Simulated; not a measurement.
Computed results, one entry a study.

**Collinear magnetic orders of Fe5Co3**

Symmetry: Im-3m, No. 229, cubic system. Conventional cell: a = 5.542 Å, b = 5.542 Å, c = 5.542 Å, α = 90.00°, β = 90.00°, γ = 90.00°. Nearest to Fe lie 8 Fe at 2.40 Å. Nearest to Fe lie 6 Co at 2.40 Å and 2 Fe at 2.40 Å. Co has 8 Fe at 2.40 Å nearest. Farther neighbours are not listed.

| Item | Value |
| --- | --- |
| method | LDA; plane-wave spin-polarised DFT, collinear, default PAW files, self-consistent single point (and 2 further levels or steps) |
| program | unnamed code |
| settings of one run | cutoff 420 eV, 10×10×10 k-mesh, Fermi-Dirac occupations, smearing width 0.1 eV, search for lower states off, start orbitals atoms, PAW set soft 2 |
| cost | 6 runs, 27 min in all on 4 threads of Arm Neoverse V1, shared host (the runs of this entry) |
| notes | In doubt: couplings from runs with rigid moments are approximate, which bears on exchange couplings and what follows from them. The run is spin-polarised, with a total moment of 17.45 μB a cell. Functional: LDA. Moments collapse or turn in other orders of this system. The cell is a computed entry of a database, at its computed volume; whether it is the phase that this substance takes at low temperature was not checked, so the results belong to this structure alone. The program’s own search for lower states was off in the run that this rests on. |
| lowest state found | ferromagnetic (initial ferro ++++++++) |
| largest site moment in that state | 2.52 μB |
| net moment a cell in that state | 17.4 μB |

Of the runs that finished, the ferromagnetic state from the start «ferro ++++++++» lies lowest, with moments up to 2.52 μB. 1 of 2 starts lost or turned typed moments, so their energies belong to the state reached, not the one typed.

[Hosts, paths, dates, database ids (printed as entryN), source tags and the programs' standing remarks are cut or masked in the printed files.]

[Where a cell is said to come from a database of computed structures, the database is the Materials Project.]
